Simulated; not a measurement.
# Where Zn_Al puts its levels in the gap of Al2O3 (R-3c)

Charge states of Zn_Al in Al2O3 (R-3c), set against the band edges. Model: a cell of 80 host atoms with 1 Al taken out and 1 Zn put in.

Method: place-levels on PBEsol runs: charge-transition levels and formation energies with image-charge correction and potential alignment at the atomic sites; PAW set soft_1.

The experiments to compare with:

“Multi-petahertz electron interference in Cr:Al2O3 solid-state material” (2018, pmc:5906618) quotes from earlier work for Al2O3, alpha (corundum) (high-purity reference sample): band gap (optical band gap of host from absorption) 8.7 eV [literature value quoted for a high-purity sample; optical absorption edge, temperature …].

## 1. Set-up

The cell holds 80 atoms: 31 Al, 1 Zn and 48 O. Its edges and angles: a = 10.278 Å, b = 10.278 Å, c = 10.278 Å, α = 55.3°, β = 55.3°, γ = 55.3°. It derives from Al2O3 (space group R-3c). Nearest the centre at fractional (0.426, 0.426, 0.426): Zn2 at 0.00 Å, O49 at 1.86 Å, O20 at 1.86 Å, O26 at 1.86 Å, O47 at 1.97 Å, O25 at 1.97 Å, O18 at 1.97 Å, Al1 at 2.66 Å.

As a file:

```xyz
80
Lattice="4.7733 2.7559 8.6752 -4.7733 2.7559 8.6752 0.0000 -5.5117 8.6752" Properties=species:S:1:pos:R:3 pbc="T T T"
Al    0.0000    0.0000    8.4317
Zn    0.0000    0.0000   11.0876
Al    0.0000    0.0000    1.9253
Al    0.0000    0.0000    4.5811
O     0.9268   -1.3779    5.4220
O     1.6567    0.1137    7.5908
O    -1.6567   -0.1137    5.4220
O     0.7299    1.4916    5.4220
O    -0.7299   -1.4916    7.5908
O    -0.9268    1.3779    7.5908
Al    0.0000   -2.7559   12.7694
Al    0.0000   -2.7559   15.4252
Al    0.0000   -2.7559    6.2629
Al    0.0000   -2.7559    8.9188
O     0.9268   -4.1338    9.7597
O     1.6567   -2.6422   11.9285
O    -1.6567   -2.8696    9.7597
O     0.7299   -1.2642    9.7597
O    -0.7299   -4.2475   11.9285
O    -0.9268   -1.3779   11.9285
Al   -2.3867    1.3779   12.7694
Al   -2.3867    1.3779   15.4252
Al   -2.3867    1.3779    6.2629
Al   -2.3867    1.3779    8.9188
O    -1.4598    0.0000    9.7597
O    -0.7299    1.4916   11.9285
O    -4.0434    1.2642    9.7597
O    -1.6567    2.8696    9.7597
O    -3.1166   -0.1137   11.9285
O    -3.3135    2.7559   11.9285
Al   -2.3867   -1.3779   17.1070
Al   -2.3867   -1.3779   19.7628
Al   -2.3867   -1.3779   10.6005
Al   -2.3867   -1.3779   13.2564
O    -1.4598   -2.7559   14.0973
O    -0.7299   -1.2642   16.2661
O    -4.0434   -1.4916   14.0973
O    -1.6567    0.1137   14.0973
O    -3.1166   -2.8696   16.2661
O    -3.3135    0.0000   16.2661
Al    2.3867    1.3779   12.7694
Al    2.3867    1.3779   15.4252
Al    2.3867    1.3779    6.2629
Al    2.3867    1.3779    8.9188
O     3.3135    0.0000    9.7597
O     4.0434    1.4916   11.9285
O     0.7299    1.2642    9.7597
O     3.1166    2.8696    9.7597
O     1.6567   -0.1137   11.9285
O     1.4598    2.7559   11.9285
Al    2.3867   -1.3779   17.1070
Al    2.3867   -1.3779   19.7628
Al    2.3867   -1.3779   10.6005
Al    2.3867   -1.3779   13.2564
O     3.3135   -2.7559   14.0973
O     4.0434   -1.2642   16.2661
O     0.7299   -1.4916   14.0973
O     3.1166    0.1137   14.0973
O     1.6567   -2.8696   16.2661
O     1.4598    0.0000   16.2661
Al    0.0000    2.7559   17.1070
Al    0.0000    2.7559   19.7628
Al    0.0000    2.7559   10.6005
Al    0.0000    2.7559   13.2564
O     0.9268    1.3779   14.0973
O     1.6567    2.8696   16.2661
O    -1.6567    2.6422   14.0973
O     0.7299    4.2475   14.0973
O    -0.7299    1.2642   16.2661
O    -0.9268    4.1338   16.2661
Al    0.0000    0.0000   21.4446
Al    0.0000    0.0000   24.1004
Al    0.0000    0.0000   14.9382
Al    0.0000    0.0000   17.5940
O     0.9268   -1.3779   18.4349
O     1.6567    0.1137   20.6037
O    -1.6567   -0.1137   18.4349
O     0.7299    1.4916   18.4349
O    -0.7299   -1.4916   20.6037
O    -0.9268    1.3779   20.6037
```

Known beforehand: the electronic dielectric constant, (3.29, 3.29, 3.26), and the static one, (9.66, 9.66, 11.75), from a response run on this crystal (DFPT, PBEsol) at that run's own cell.

The cell's shortest repeat is 9.5 Å.

## 2. The runs of each charge state

Levels follow from differences of total energies between charge states, each relaxed by itself.

Each atom starts 0.05 Å or so off its site in a random direction: a symmetric start keeps its symmetry, and would miss off-centre moves and Jahn–Teller distortions. Forces are taken at one point at (¼, ¼, ¼). The cell holds 1 electron more than the neutral one, with a uniform background that keeps it neutral on the whole.

The sampling was tested on the host first: at the k-points planned (1x1x1 shifted 0.25 0.25 0.25) its energy lies 0.004 eV an atom from the dense-mesh value, under the bound of 0.02 eV set for this test; that bounds the host's error, not the defect's.

One of the inputs; charge, spin and start change from state to state.

File qm1.relax/input.yaml:

```yaml
crystal:
  lattice:
    - [2.38665266, 1.37793456, 4.33762254]
    - [-2.38665266, 1.37793456, 4.33762254]
    - [0.0, -2.75586912, 4.33762254]
  atoms:
    - { symbol: Al, position: [0.6479532, 0.6479532, 0.6479532] }
    - { symbol: Al, position: [0.8520468, 0.8520468, 0.8520468] }
    - { symbol: Al, position: [0.1479532, 0.1479532, 0.1479532] }
    - { symbol: Al, position: [0.3520468, 0.3520468, 0.3520468] }
    - { symbol: O, position: [0.44416831, 0.05583169, 0.75] }
    - { symbol: O, position: [0.94416831, 0.25, 0.55583169] }
    - { symbol: O, position: [0.05583169, 0.75, 0.44416831] }
    - { symbol: O, position: [0.75, 0.44416831, 0.05583169] }
    - { symbol: O, position: [0.25, 0.55583169, 0.94416831] }
    - { symbol: O, position: [0.55583169, 0.94416831, 0.25] }
  supercell: [2, 2, 2]
  defects: [{ substitution: { at: 1, symbol: Zn } }]
total_charge: -1
basis:
  ecutwfc: 420
  xc_grid: 2
hamiltonian:
  xc: pbesol
  pseudopotentials: { kind: paw, paw: { folder: soft_1 }, xc_functional: pbe }
kpoints:
  mp_grid: { grid: [1, 1, 1], shift: [0.25, 0.25, 0.25] }
scf:
  occupations: { method: fixed }
  max_iter: 80
output:
  forces: true
  charged_corrections: { epsilon: [3.29, 3.29, 3.26], static_epsilon: [9.66, 9.66, 11.75] }
relax:
  f_tol: 0.02
  max_steps: 80
  random_displacement: { amplitude: 0.05, seed: 2268 }
checkpoint:
  write: "../qm1.relax.run"
  compress: false
  write_wavefunctions: true
  write_every: 100000
```

The run is started by

```bash
> dft run input.yaml --threads 4 --pin off --max-ram 7536MiB --backend cpu --events-out ev --progress --plain --runs-dir out
```

The relaxed structure is kept and the sampling changed to a 2×2×2 shifted mesh.

The run of this state that the levels use, under PBEsol:

File qm1.point/input.yaml:

```yaml
crystal:
  checkpoint: "../qm1.relax.run"
  host: checkpoint
total_charge: -1
basis:
  ecutwfc: 420
  xc_grid: 2
hamiltonian:
  xc: pbesol
  pseudopotentials: { kind: paw, paw: { folder: soft_1 }, xc_functional: pbe }
kpoints:
  mp_grid: { grid: [2, 2, 2], shift: [0.5, 0.5, 0.5] }
scf:
  occupations: { method: fermi_dirac, width: 0.01 }
  max_iter: 80
output:
  forces: true
  eigenvalues: true
  charged_corrections:
    epsilon: [3.29, 3.29, 3.26]
    static_epsilon: [9.66, 9.66, 11.75]
    defect_position: [0.426023, 0.426023, 0.426023]
  eigenstates: { localisation: true }
  populations: true
  band_densities: [{ bands: [v1, v1] }, { bands: [c1, c1] }]
  write_density: true
  write_potential: true
  volumetric_format: npy
checkpoint:
  read: "../qm1.relax.run"
  write: "../qm1.point.run"
  compress: false
  write_wavefunctions: false
  write_every: 100000
```

Relaxations under PBEsol at one point at (¼, ¼, ¼); times on 4 threads of Arm Neoverse V2, shared host:

```
charge  moment (μB)  occupations    outcome  steps  largest displacement against the far atoms (Å)     time
    −1            0        fixed  converged      6                                            0.18     44 s
     0            1        fixed  converged      6                                            0.12  1.7 min
    +1            0        fixed  converged      5                                            0.11     51 s
    +1            2        fixed  converged      6                                            0.10  1.8 min
```

Single points under PBEsol at a 2×2×2 shifted mesh; times on 4 threads of Arm Neoverse V2, shared host:

```csv
charge,moment (μB),occupations,outcome,time
−1,0,fermi-dirac,converged,29 s
0,1,fermi-dirac,converged,2.4 min
+1,0,fermi-dirac,converged,57 s
+1,2,fermi-dirac,converged,2.2 min
```

Distances (Å) from Zn2 to the nearest atoms after relaxation with PBEsol:

| charge | moment (μB) | 1. | 2. | 3. | 4. | 5. | 6. |
| --- | --- | --- | --- | --- | --- | --- | --- |
| −1 | 0 | O 1.93 | O 1.93 | O 1.93 | O 2.19 | O 2.19 | O 2.19 |
| 0 | 1 | O 1.94 | O 1.94 | O 1.94 | O 2.12 | O 2.12 | O 2.12 |
| +1 | 0 | O 1.94 | O 1.94 | O 1.94 | O 2.09 | O 2.09 | O 2.09 |
| +1 | 2 | O 1.94 | O 1.94 | O 1.94 | O 2.08 | O 2.08 | O 2.08 |

## 3. Levels against the band edges, PBEsol

A charged cell interacts with its images and the background, and its potential has another zero than the host's. place-levels removes the first by a point-charge model, screened by the static dielectric constant since the ions have relaxed around the charge, and the second by comparing potentials at atoms far from the defect.

The host is a run of the defect-free crystal in the same cutoffs, grids and k-points, so that basis and sampling errors cancel in part in the differences. The host is run in a cell of 10 atoms on a matching mesh. Its band edges are searched through the zone by a band path, so the gap is smaller than, or equal to, that on the mesh. Chemical potentials are energies per atom of Al (fcc) and Zn (hcp), run with the same functional and cutoff.

File levels.point.yaml:

```yaml
host:
  run: host.point.run
states: [qm1.point.run, q0_M1.point.run, qp1.point.run, qp1_M2.point.run]
geometry_from:
  qm1.point.run: qm1.relax.run
  q0_M1.point.run: q0_M1.relax.run
  qp1.point.run: qp1.relax.run
  qp1_M2.point.run: qp1_M2.relax.run
  host.point.run: host.relax.run
chemical_potentials:
  Al:
    energy: -524.554572
    dataset: <sha256 of the dataset>
  Zn:
    energy: -3280.905506
    dataset: "<sha256 of the dataset>"
epsilon: [3.29, 3.29, 3.26]
static_epsilon: [9.66, 9.66, 11.75]
vertical:
  - { from: qm1.point.run, to: qm1.point_neutral.run }
  - { from: qp1.point.run, to: qp1.point_neutral.run }
  - { from: qp1_M2.point.run, to: qp1_M2.point_neutral.run }
```

The run is started by

```bash
> dft place-levels levels.point.yaml -- --threads 4 --pin off --max-ram 7536MiB
```

Numbers of over 12 decimals in the logs are rounded to 6 here.

The log of the run:

```text
[... repeated set-up lines and file paths are left out, and long positions are rounded to six places ...]
(+1/0) 0.070 eV above the valence edge, 5.968 eV under the conduction edge
(0/-1) 0.737 eV above the valence edge, 5.301 eV under the conduction edge
formation energy of charge +1: +6.105 eV with the Fermi level at the valence edge
formation energy of charge 0: +6.175 eV with the Fermi level at the valence edge
formation energy of charge -1: +6.912 eV with the Fermi level at the valence edge
vertical -1 to 0: no energy, since no alignment is typed
  the change from vertical[0].from (qm1.point.run) to vertical[0].to (qm1.point_neutral.run): by its potential at epsilon [3.29, 3.29, 3.26] it stands at 0.439 0.439 0.438, with an rms radius of about 3.1 Å (1.8 1.8 1.8 Å across the planes of the cell's [...]
vertical +1 to 0: no energy, since no alignment is typed
  the change from vertical[1].from (qp1.point.run) to vertical[1].to (qp1.point_neutral.run): by its spins about the atoms it stands at 0.427 0.427 0.428, with an rms radius of about 2.9 Å (1.7 1.7 1.7 Å across the planes of the cell's vectors); [...]
vertical +1 to 0: no energy, since no alignment is typed
  the change from vertical[2].from (qp1_M2.point.run) to vertical[2].to (qp1_M2.point_neutral.run): by its potential at epsilon [3.29, 3.29, 3.26] it stands at 0.435 0.434 0.434, with an rms radius of about 3.3 Å (1.9 1.9 1.9 Å across the planes of the cell's [...]
  edges by pbesol, gap 6.038 eV; the host is sampled to repeats of 19.09 Å
  the defect's cells are sampled to repeats of 19.09 Å, like sampling
  charge +1: -46588.9144 eV with its correction of +0.241 eV, at epsilon [9.66, 9.66, 11.75], aligned at sites: +0.0121 eV, mean over 29 atomic sites at or beyond 4.77 Å from the defect at [0.4260, 0.4260, 0.4260], with +0.000000 for the charge's moments and [...]
  charge 0: +0.000 eV for its dipole among its images, +0.000 omitted
  states[1] (q0_M1.point.run): levels filled in part (TS 0.005 eV): its energy is of no whole electron's
  charge -1: -46573.0968 eV with its correction of +0.175 eV, at epsilon [9.66, 9.66, 11.75], aligned at sites: +0.0538 eV, mean over 29 atomic sites at or beyond 4.77 Å from the defect at [0.4260, 0.4260, 0.4260], with +0.000000 for the charge's moments and [...]
  charge +1: states[2] (qp1.point.run) stands 0.106 eV higher, with a moment of 0.00 μB against 2.00
  states[2] (qp1.point.run): levels filled in part (TS 0.007 eV): its energy is of no whole electron's
  of states[3] (qp1_M2.point.run): it parts from the run at its places by a charge that spreads by about 1.9 Å along one vector (1.4 Å or more is wide), by its potential at epsilon [3.29, 3.29, 3.26], taken for that of held ions (one typed too small widens [...]
  of states[0] (qm1.point.run): it parts from the run at its places by a charge that spreads by about 1.8 Å along one vector (1.4 Å or more is wide), by its potential at epsilon [3.29, 3.29, 3.26], taken for that of held ions (one typed too small widens it), [...]
  of states[2] (qp1.point.run): it parts from the run at its places by a charge that spreads by about 1.7 Å along one vector (1.4 Å or more is wide), by the spins about the atoms, where the cell does not tell a trapped carrier from a band state. [...]
  of vertical[0].from (qm1.point.run): it parts from the run at its places by a charge that spreads by about 1.8 Å along one vector (1.4 Å or more is wide), by its potential at epsilon [3.29, 3.29, 3.26], taken for that of held ions (one typed too small [...]
  vertical[0].to (qm1.point_neutral.run): levels filled in part (TS 0.004 eV): its energy is of no whole electron's
  vertical[1].from (qp1.point.run): levels filled in part (TS 0.007 eV): its energy is of no whole electron's
  of vertical[1].from (qp1.point.run): it parts from the run at its places by a charge that spreads by about 1.7 Å along one vector (1.4 Å or more is wide), by the spins about the atoms, where the cell does not tell a trapped carrier from a band state. [...]
  vertical[1].to (qp1.point_neutral.run): levels filled in part (TS 0.005 eV): its energy is of no whole electron's
  of vertical[2].from (qp1_M2.point.run): it parts from the run at its places by a charge that spreads by about 1.9 Å along one vector (1.4 Å or more is wide), by its potential at epsilon [3.29, 3.29, 3.26], taken for that of held ions (one typed too small [...]
  vertical[2].to (qp1_M2.point_neutral.run): levels filled in part (TS 0.006 eV): its energy is of no whole electron's
  of vertical[2].to (qp1_M2.point_neutral.run): it set out from the moments of a save, which an earlier run chose (saved_moments_taken)
```

The job ended after 0.37 s (4 threads of Arm Neoverse V2, shared host).

(Continued in part 2 of 2.)

[Logs are printed without paths, hosts, clocks, repeated set-up lines and the standing remarks that a program may print on its own settings, such as how far it seeks lower states.]

[Hosts, paths, dates, database ids (printed as entryN), source tags and the programs' standing remarks are cut or masked in the printed files.]

[Where a table of states has a column of steps, it counts the stored structures, which are thinned; the runs took as many ionic steps or more.]

[A defect's name tells the site on which it was built; relaxed atoms can leave that site.]

[For some hosts the program warned that the k-mesh of the response run may be too coarse for force constants and the static dielectric constant; such warnings are not shown here.]
